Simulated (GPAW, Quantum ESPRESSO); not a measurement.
The O K edge of atom 3 in IrO2 (P4_2/mnm), with 1 Ir at 1.96 Å and 2 Ir at 2.00 Å (distorted trigonal planar, site symmetry m2m), was computed in 2 ways: excited-electron core hole (neutral cell) and no core hole. Program and functional: Quantum ESPRESSO XSpectra, PBE, without spin-orbit coupling, Lorentzian half width 0.3 eV up to 4 eV, rising linearly to 2.5 eV at 25 eV; cells of 6 and 24 atoms (the run without a hole in the smaller).

Each run is counted from its own lowest empty level or Fermi level and scaled to a mean of 1 over its first 20 eV.

| E (eV) | run 1 | run 2 |
| --- | --- | --- |
| -2.0 | 0.05 | 0.06 |
| -1.0 | 0.09 | 0.14 |
| 0.0 | 0.32 | 1.07 |
| 1.0 | 0.69 | 0.69 |
| 2.0 | 2.23 | 0.97 |
| 3.0 | 2.32 | 1.61 |
| 4.0 | 1.10 | 2.29 |
| 5.0 | 0.49 | 0.93 |
| 6.0 | 0.43 | 0.49 |
| 7.0 | 0.74 | 0.56 |
| 8.0 | 1.26 | 0.82 |
| 9.0 | 1.49 | 1.13 |
| 10.0 | 1.42 | 1.28 |
| 11.0 | 1.22 | 1.30 |
| 12.0 | 1.09 | 1.15 |
| 13.0 | 1.06 | 1.12 |
| 14.0 | 0.94 | 1.06 |
| 15.0 | 0.79 | 0.93 |
| 16.0 | 0.67 | 0.78 |
| 17.0 | 0.60 | 0.66 |
| 18.0 | 0.56 | 0.58 |
| 19.0 | 0.55 | 0.53 |
| 20.0 | 0.57 | 0.52 |
| 21.0 | 0.60 | 0.53 |
| 22.0 | 0.63 | 0.55 |
| 23.0 | 0.63 | 0.55 |
| 24.0 | 0.63 | 0.54 |
| 25.0 | 0.65 | 0.55 |
| 26.0 | 0.66 | 0.55 |
| 27.0 | 0.66 | 0.56 |
| 28.0 | 0.66 | 0.55 |
| 29.0 | 0.68 | 0.55 |
| 30.0 | 0.70 | 0.56 |
| 31.0 | 0.73 | 0.58 |
| 32.0 | 0.76 | 0.61 |

Question: Which run is which?

Run 1: excited-electron core hole (neutral cell) (area from −2 to 6 eV 7.4, main maxima 2.5 eV (2.34) and 9.1 eV (1.49)). Run 2: no core hole (area from −2 to 6 eV 8.1, main maxima 0.3 eV (1.52), 3.8 eV (2.36) and 10.7 eV (1.32)). With each curve scaled to its own mean, the area from −2 to 6 eV with the hole is 7.4 against 8.1, and the centre of weight from −1 to 20 eV moves by -0.0 eV (first and strongest maxima below 20 eV: 0.3 eV (1.52), 3.8 eV (2.36) and 10.7 eV (1.32) without the hole, 2.5 eV (2.34) and 9.1 eV (1.49) with it): the near-edge weight falls against the higher-lying part.

Wall times in the study that this comes from, which may hold more runs than are used here (PBE, IrO2, cutoff 50 Ry), on shared hosts:

| program | run | atoms | k-mesh | core hole | hardware | wall time |
| --- | --- | --- | --- | --- | --- | --- |
| Quantum ESPRESSO's pw.x | SCF | 6 | 6×6×8 | – | 4 MPI ranks of Arm Neoverse V1 | 40 s |
| Quantum ESPRESSO's xspectra.x | a stored spectrum broadened anew | 6 | 7×7×9 | – | 1 thread of Arm Neoverse V1 | 9.7 s |
| Quantum ESPRESSO's pw.x | SCF | 24 | 5×5×5 | XCH | 4 MPI ranks of Arm Neoverse V1 | 10 min |
| Quantum ESPRESSO's xspectra.x | a stored spectrum broadened anew | 24 | 5×5×5 | XCH | 1 thread of Arm Neoverse V1 | 4.4 s |

Each time is that of one step. Some steps read the files of earlier runs, which need not all be listed here.

[Hosts, paths, dates, database ids (printed as entryN), source tags and the programs' standing remarks are cut or masked in the printed files.]

[Lists of maxima count a maximum above −3 eV only where it reaches 4 % of the highest in the window and stands out from its surroundings by 2 % of it (1.5 % where it reaches 55 %); shoulders and weaker maxima are passed over, and of the rest the first, up to two pre-edge ones and the few strongest are named.]

[This study's Quantum ESPRESSO runs used version 7.5.]
